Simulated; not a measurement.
**MnSnO3: the g tensor from first principles**

What g values does MnSnO3 have, along which axes, and how far do they hang on the level of theory?

Method: DFT, PBE+U, plane-wave PAW, PAW set soft_2, collinear spin, scalar-relativistic.

## 1. The starting structure

The structure is trigonal, space group R-3 (No. 148). Conventional cell: a = 5.359 Å, b = 5.359 Å, c = 14.505 Å, α = 90.00°, β = 90.00°, γ = 120.00°. Sn has 6 O at 2.04 to 2.13 Å nearest. Mn has 6 O at 2.13 to 2.30 Å nearest. O has 2 Sn at 2.04 to 2.13 Å and 2 Mn at 2.13 to 2.30 Å nearest. Farther neighbours and most contacts between anions are not listed.

The structure is an entry of the Crystallography Open Database.

The 2 Mn moments of the cell that is run start parallel. In a paramagnet exchange averages the ions' tensors into one line, which the cell's tensor stands for; it tells nothing where the spins pair up instead.

## 2. The main run

One collinear run gives the spin density, also at the nuclei; a second pass then couples the two spin channels by spin-orbit coupling for several directions of the moment, which gives orbital moments and direction energies. U = 4 eV on Mn is meant to offset the tendency of semilocal functionals to spread the spin.

Input file input.yaml:

```yaml
crystal:
  lattice:
    - [2.6792745357, 1.5468798744, 4.8348992354]
    - [-2.6792745357, 1.5468798744, 4.8348992354]
    - [0.0, -3.0937597488, 4.8348992354]
  atoms:
    - { symbol: Sn, position: [0.1512, 0.1512, 0.1512] }
    - { symbol: Sn, position: [0.8488, 0.8488, 0.8488] }
    - { symbol: Mn, position: [0.3617, 0.3617, 0.3617], spin: 5.0 }
    - { symbol: Mn, position: [0.6383, 0.6383, 0.6383], spin: 5.0 }
    - { symbol: O, position: [0.557, 0.227, 0.96] }
    - { symbol: O, position: [0.96, 0.557, 0.227] }
    - { symbol: O, position: [0.227, 0.96, 0.557] }
    - { symbol: O, position: [0.443, 0.773, 0.04] }
    - { symbol: O, position: [0.04, 0.443, 0.773] }
    - { symbol: O, position: [0.773, 0.04, 0.443] }
magnetization:
  spin_polarized: true
kpoints:
  mp_grid: { grid: [4, 4, 4] }
scf:
  lower_state_search: "off"
  occupations: { method: fermi_dirac, width: 0.01 }
hamiltonian:
  xc: pbe
  hubbard: [{ species: Mn, l: d, u_eff: 4 }]
output:
  efg:
    contact_densities: true
    quadrupole_moments_barn: { Mn: 0.33, O: -0.02558 }
  forces: true
  eigenstates:
    nscf_kmesh: { grid: [4, 4, 4] }
    top_band: c50
    magnetocrystalline_anisotropy:
      directions:
# [... lines on directions and stored grids left out ...]
```

Command:

```sh
$ dft run input.yaml --threads 2 --pin off --max-ram 5120MiB --backend cpu --events-out ev --progress --plain --runs-dir out
```

Numbers of over 12 decimals in the logs are rounded to 6 here.

Log:

```text
[...]
Sn: output.efg is read without spin–orbit coupling, which moves field gradients at and beside such atoms by some per cent and up to a factor of two; PAW files take it under magnetization.noncollinear and magnetization.spin_orbit
Engine: dft, aarch64-unknown-linux-gnu
Pseudopotentials: kind: paw
Pseudopotential: Sn, paw, valence charge 14, recommended cutoff 420 eV (normal), Sn.paw
Pseudopotential: Mn, paw, valence charge 15, recommended cutoff 420 eV (normal), Mn.paw
Pseudopotential: O, paw, valence charge 6, recommended cutoff 420 eV (normal), O.paw
Functional definition: PBE
  parameter kappa = 0.804
  parameter beta = 0.066725
  exchange = pbe_x(kappa = kappa, mu = beta*pi^2/3)
  correlation = pbe_c(beta = beta)
Crystal: 10 atoms, lattice volume = 120.230 Å³
Basis set: ecut = 420 eV, 2315 PW (Γ), exchange–correlation on 80×80×80 points (8 copies of the dense FFT grid, shifted against one another)
Bands: 63, of which v1, the nominal top of the filled ones, is band 47 counted from 1 (46 counted from 0)
Symmetry: 6 space group operations
Space group: R-3 (ITA 148), of the structure as read, at distance tolerance 4.9e-5 Å
Magnetic group: BNS 148.17 (UNI 1247), of the structure as read, at distance tolerance 4.9e-5 Å
k-points: 14 of 64
Non-local potential: Sn, projectors of the file, l = 0: 2, l = 1: 2, l = 2: 2, l = 3: 2
Non-local potential: Mn, projectors of the file, l = 0: 3, l = 1: 2, l = 2: 3, l = 3: 1
Non-local potential: O, projectors of the file, l = 0: 2, l = 1: 2, l = 2: 1
PAW form: soft (Blöchl's): semilocal exchange-correlation on the pseudo side does not see the compensation charge
PAW one-centre angular grid: Sn, 590 points (default); XC on 64 Gauss nodes
PAW one-centre angular grid: Mn, 590 points (default); XC on 64 Gauss nodes
PAW one-centre angular grid: O, 110 points (default); XC on 64 Gauss nodes
Initial density: superposition of atomic densities (chi_scale 0.1, normalization cell, long waves kept (reshape's long-wave potential 0.07 eV rms))
Starting moments: Σ|m| = 10 μB on 2 of 10 sites
Initial wavefunctions: pseudopotential atomic-orbital guess
Functional: x = pbe(κ = 0.804, μ = 0.219515), c = pbe(β = 0.066725)
SCF iter   1: F=—  HF=-23255.408365 eV  |F-HF|=—  |Δ(HF+E_count)|=         —  Δρ=7.64e-2 (↑7.64e-2 ↓6.68e-2)  dr2=2.41e1  dr2_m=2.87e-1  M=10.000 μB ∫|m|=10.000 μB  β_m=0.30  ethr=3.10e-3  ⟨swp⟩=6.0  Hψ=6453  notcnv=0
preconditioner: auto → Resta (q_TF=auto, 2.619 Å⁻¹)  ε∞=4.4  [insulator: Δε(μ)=1.432 eV  Ē_g=16.209 eV  σ=0.010 eV  W_gap=1.00  n_scr=34 (ndim 8)  ℏωp=29.9 eV  f_vac=0.000  D(μ)=0.00/eV (n_scr^D=0)  ε∞_Penn≈4.4]
spin=Collinear: Resta preconditioning applied to the charge; magnetization (m = ρ↑ − ρ↓) channel mixes plain (no charge-response kernel on spin).
SCF iter   2: F=—  HF=-23250.730441 eV  |F-HF|=—  |Δ(HF+E_count)|=    4.68e0  Δρ=3.66e-2 (↑3.66e-2 ↓2.63e-2)  dr2=5.14e0  dr2_m=7.96e-2  M=10.000 μB ∫|m|=10.000 μB  β_m=0.30  ethr=3.10e-3  ⟨swp⟩=2.9  Hψ=3786  notcnv=0  defer=200
Mixer restart at iter 2: flushing history
spin-set hold released at iteration 2 (the charge has settled, or the pull on large starting moments outlasts its swing): the magnetisation degrees of freedom join the quasi-Newton model from the next iteration; the mixer history was flushed
SCF iter   3: F=—  HF=-23249.841614 eV  |F-HF|=—  |Δ(HF+E_count)|=   8.89e-1  Δρ=2.15e-2 (↑2.15e-2 ↓1.86e-2)  dr2=2.10e0  dr2_m=1.79e-2  M=10.000 μB ∫|m|=10.000 μB  β_m=0.54  ethr=3.10e-3  ⟨swp⟩=2.5  Hψ=2109  notcnv=0  defer=202
SCF iter   4: F=—  HF=-23249.325507 eV  |F-HF|=—  |Δ(HF+E_count)|=   5.16e-1  Δρ=5.79e-3 (↑5.52e-3 ↓5.79e-3)  dr2=1.29e-1  dr2_m=8.13e-4  M=10.000 μB ∫|m|=10.004 μB  β_m=0.62  ethr=2.23e-3  ⟨swp⟩=2.5  Hψ=2578  notcnv=0  defer=199
SCF iter   5: F=—  HF=-23249.342746 eV  |F-HF|=—  |Δ(HF+E_count)|=   1.72e-2  Δρ=2.83e-3 (↑2.83e-3 ↓2.08e-3)  dr2=2.16e-2  dr2_m=8.84e-4  M=10.000 μB ∫|m|=10.006 μB  β_m=0.74  ethr=1.37e-4  ⟨swp⟩=3.0  Hψ=3089  notcnv=0  defer=191
SCF iter   6: F=—  HF=-23249.349815 eV  |F-HF|=—  |Δ(HF+E_count)|=   7.07e-3  Δρ=1.17e-3 (↑1.17e-3 ↓9.71e-4)  dr2=3.94e-3  dr2_m=2.75e-5  M=10.000 μB ∫|m|=10.007 μB  β_m=0.72  ethr=2.30e-5  ⟨swp⟩=2.6  Hψ=2721  notcnv=0  defer=190
SCF iter   7: F=—  HF=-23249.350438 eV  |F-HF|=—  |Δ(HF+E_count)|=   6.22e-4  Δρ=3.69e-4 (↑3.69e-4 ↓2.32e-4)  dr2=3.00e-4  dr2_m=3.76e-5  M=10.000 μB ∫|m|=10.007 μB  β_m=0.86  ethr=4.19e-6  ⟨swp⟩=2.2  Hψ=2533  notcnv=0  defer=190
SCF iter   8: F=—  HF=-23249.350819 eV  |F-HF|=—  |Δ(HF+E_count)|=   3.81e-4  Δρ=9.51e-5 (↑8.64e-5 ↓9.51e-5)  dr2=1.76e-5  dr2_m=5.78e-6  M=10.000 μB ∫|m|=10.007 μB  β_m=0.83  ethr=3.19e-7  ⟨swp⟩=2.0  Hψ=2640  notcnv=0  defer=190
SCF iter   9: F=—  HF=-23249.350823 eV  |F-HF|=—  |Δ(HF+E_count)|=   4.06e-6  Δρ=3.71e-5 (↑3.71e-5 ↓2.82e-5)  dr2=2.28e-6  dr2_m=7.55e-7  M=10.000 μB ∫|m|=10.007 μB  β_m=0.92  ethr=1.88e-8  ⟨swp⟩=2.0  Hψ=2625  notcnv=0  defer=190
SCF iter  10: F=—  HF=-23249.350826 eV  |F-HF|=—  |Δ(HF+E_count)|=   3.56e-6  Δρ=9.85e-6 (↑9.85e-6 ↓7.89e-6)  dr2=1.31e-7  dr2_m=5.03e-8  M=10.000 μB ∫|m|=10.007 μB  β_m=0.91  ethr=2.43e-9  ⟨swp⟩=2.0  Hψ=2591  notcnv=0  defer=190
SCF iter  11: F=-23249.350826 eV  HF=-23249.350826 eV  |F-HF|=2.38e-8  |Δ(HF+E_count)|=   1.02e-7  Δρ=2.13e-6 (↑1.95e-6 ↓2.13e-6)  dr2=2.17e-8  dr2_m=7.24e-10  M=10.000 μB ∫|m|=10.007 μB  ethr=1.06e-10  ⟨swp⟩=15.4  Hψ=12639  notcnv=0
SCF 1 converged in 11 iterations: F = -23249.350826 eV  dr2 = 2.17e-8
  greatest PAW one-centre occupation: 1.004 electrons in one spin orbital (limit 2), on the Mn atom at site 3 (counted from 0), in its partial waves of l = 1
NSCF: frozen V_eff on 14 k-points
Magnetocrystalline anisotropy: 0 of 14 k-points coupled
Magnetocrystalline anisotropy: 14 of 14 k-points coupled
SCF converged after 11 iterations
Magnetization: 10.0000 μB (52.0000 up, 42.0000 down)
Absolute magnetization: 10.0054 μB (∫|ρ↑−ρ↓|, with the PAW one-centre terms)
Spin contamination: 0.0128 ħ² per cell (⟨S²⟩ above its minimum at these occupations)
Per-site moments (μB) at R_I (Å): [(0.010418, 0.843301), (0.010418, 0.843301), (4.198031, 0.880128), (4.198031, 0.880128), (0.043895, 0.843301), (0.043895, 0.843301), (0.043895, 0.843301), (0.043895, 0.843301), (0.043895, 0.843301), (0.043895, 0.843301)]
Free energy (F): -23249.350826 eV
Harris-Foulkes:  -23249.350826 eV  (|F-HF|=2.38e-8)
Internal energy: -23249.350826 eV  (E = F + TS)
E sigma→0 (E₀):  -23249.350826 eV
Fermi energy:    10.667910 eV
[...]
--- Forces (eV/Å), atoms counted from 1 ---
  atom   1  Sn    -0.00000000     0.00000000    -0.06546687
  atom   2  Sn     0.00000000    -0.00000000     0.06546687
  atom   3  Mn    -0.00000000    -0.00000000     0.18573098
  atom   4  Mn     0.00000000     0.00000000    -0.18573098
  atom   5  O     -0.10083398     0.12467726    -0.12447304
  atom   6  O     -0.05755668    -0.14966342    -0.12447304
  atom   7  O      0.15839067     0.02498616    -0.12447304
  atom   8  O      0.10083398    -0.12467726     0.12447304
  atom   9  O      0.05755668     0.14966342     0.12447304
  atom  10  O     -0.15839067    -0.02498616     0.12447304
  max |Σ_I F_I| component: 2.08e-17 eV/Å
--- PAW observables at the nuclei: V_zz in 10²¹ V/m², potentials from the cell's mean, atoms counted from 1 ---
  atom   1  Sn V_zz =    +3.375985   η = 0.0000   by run symmetry: allowed
            electrostatic potential = -8173.755355 V   contact ρ = 1236251.263065 e/Å³   contact ρ_s (e/Å³): all electrons +4.154531, valence +4.106787
  atom   2  Sn V_zz =    +3.375985   η = 0.0000   by run symmetry: allowed
            electrostatic potential = -8173.755355 V   contact ρ = 1236251.263065 e/Å³   contact ρ_s (e/Å³): all electrons +4.154531, valence +4.106787
  atom   3  Mn V_zz =    +1.944946   η = 0.0000   by run symmetry: allowed   C_q = +15.5194 MHz
            electrostatic potential = -3031.724051 V   contact ρ = 87778.225061 e/Å³   contact ρ_s (e/Å³): all electrons -4.266739, valence +5.461733
  atom   4  Mn V_zz =    +1.944946   η = 0.0000   by run symmetry: allowed   C_q = +15.5194 MHz
            electrostatic potential = -3031.724051 V   contact ρ = 87778.225061 e/Å³   contact ρ_s (e/Å³): all electrons -4.266739, valence +5.461733
[...]
atom   9  O  V_zz =    -5.916792   η = 0.5858   by run symmetry: allowed   C_q = +3.6597 MHz
            electrostatic potential = -626.446638 V   contact ρ = 2157.754807 e/Å³   contact ρ_s (e/Å³): all electrons +0.877512, valence +0.921914
  atom  10  O  V_zz =    -5.916792   η = 0.5858   by run symmetry: allowed   C_q = +3.6597 MHz
            electrostatic potential = -626.446638 V   contact ρ = 2157.754807 e/Å³   contact ρ_s (e/Å³): all electrons +0.877512, valence +0.921914
--- Band table (eV; the first three rows and the last of 28) ---
[...]
Occupation matrices written to <dir>
```

It took 3.3 min on 2 threads of Arm Neoverse N1, shared host; peak memory 0.67 GiB; 6.6 min of CPU time.

The cell carries 10.00 μB, S = 5/2 on each ion. Mn (atom 3) has 6 O at 2.13 to 2.30 Å round it and 4.20 μB in its sphere.

Energies and orbital moments by direction:

```csv
direction,energy (meV),orbital moment (μB),on atom 1 (μB)
[1 0 0],0.0000,-0.0021,-0.0005
[0 1 0],0.0000,-0.0021,-0.0005
[0 0 1],0.0718,-0.0025,-0.0006
[1 1 0],0.0000,-0.0021,-0.0005
[1 0 1],0.0361,-0.0023,-0.0005
[0 1 1],0.0360,-0.0023,-0.0005
[1 1 1],0.0240,-0.0022,-0.0005
```

With g(n) = 2.0023 + L(n)/S, L and S summed over the cell's ions (S = 5), fitted to a symmetric tensor and averaged over the point group, the principal values are:

g = 2.0019, isotropic.

The direction energies per ion, fitted to a tensor and divided by S(S − 1/2), give D = +0.0579 cm⁻¹ (+1.74 GHz).

Isotropic hyperfine couplings from the spin density at the nuclei:

```csv
atom,nucleus,atoms with this value,A_iso (MHz)
1,¹¹⁹Sn,2,-206.1
3,⁵⁵Mn,2,-139.6
5,¹⁷O,6,-15.7
```

The ion's own value rests on core polarisation and comes out too small in this program at this level.

## 3. Cost against result

No level is known beforehand to be right for these quantities, so the functional, U and numerical settings are varied. All functionals run on PAW datasets made for PBE. Also left out: PBE, where the gap closes (under 0.06 eV), so that a single-ion reading fails.

Times are on 2 threads of Arm Neoverse N1, shared host.

| run | mesh | time | moment (μB) | g₁ | g₂ | g₃ | D (MHz) | A_iso ⁵⁵Mn (MHz) | A_iso ¹¹⁹Sn (MHz) |
| --- | --- | --- | --- | --- | --- | --- | --- | --- | --- |
| PBE+U Mn 4 eV | 4×4×4 | 3.3 min | 5.00 | 2.0018 | 2.0019 | 2.0019 | 1736 | -139.6 | -206.1 |
| PBE+U Mn 6 eV | 4×4×4 | 3.4 min | 5.00 | 2.0017 | 2.0018 | 2.0018 | 1527 | -139.3 | -176.6 |
| PBE+U Mn 4 eV, cutoff 350 eV | 4×4×4 | 3.3 min | 5.00 | 2.0018 | 2.0019 | 2.0019 | 1726 | -139.9 | -206.7 |
| PBEsol+U Mn 4 eV | 4×4×4 | 3.3 min | 5.00 | 2.0018 | 2.0019 | 2.0019 | 1722 | -142.5 | -208.7 |

## 4. Results

| Property | Result |
| --- | --- |
| spin | S = 5/2 on Mn (as for Mn²⁺ high-spin d⁵), 6 O at 2.13 to 2.30 Å |
| g | 2.0019 (mean; the three values lie within 0.0002) |
| D | +0.0579 cm⁻¹ (+1.74 GHz) |
| A_iso on Sn, atom 1 | -206.1 MHz (¹¹⁹Sn) |
| A_iso on Mn, atom 3 | -139.6 MHz (⁵⁵Mn) |
| A_iso on O, atom 5 | -15.7 MHz (¹⁷O) |

What this shows: As a paramagnet of local spins, MnSnO3 has S = 5/2 on each ion and g = 2.0019 (mean; the three values lie within 0.0002), with D = +0.0579 cm⁻¹ (+1.74 GHz) (PBE+U Mn 4 eV); the run puts the contact coupling on Mn at -140 MHz. The shift from the free-electron value is small, as for a half-filled shell without orbital momentum. D > 0: the spin prefers the plane across the main axis. The mean g shift is -0.000 at U = 4 eV and -0.001 at U = 6 eV. The run with cutoff 350 eV moves g by less than 0.0001. Over the levels the principal g values move by up to 0.0001. Over the levels whose D holds up it spans +0.0509 cm⁻¹ (+1.53 GHz) to +0.0579 cm⁻¹ (+1.74 GHz). Orbital moments are counted in the atomic spheres alone. The contact coupling of a d ion comes from core polarisation, which the runs underestimate, at times by more than half, by the functional and perhaps by the program's treatment of the core; the orbital part of the hyperfine coupling isn't included. Contact couplings are scalar-relativistic, without spin-orbit terms, which matters on the heavy nuclei. The parallel pattern is a device, not a claim about the crystal's order. In it the couplings also hold the fields sent by neighbouring ions, which cancel in part in other patterns, so they aren't those of a dilute ion. In a concentrated magnet the direction energies also hold anisotropic exchange, and the dipolar anisotropy, which can be as large as this, is left out, so the crystal's easy axis can differ.

[Logs are printed without paths, hosts, clocks, repeated set-up lines and the standing remarks that a program may print on its own settings, such as how far it seeks lower states.]

[Hosts, paths, dates, database ids (printed as entryN), source tags and the programs' standing remarks are cut or masked in the printed files.]

[A later check with an all-electron program, on Mn²⁺ in one crystal, gave about the same coupling, so for Mn the shortfall against experiment is probably not the program's treatment of the core; other ions were not checked so.]
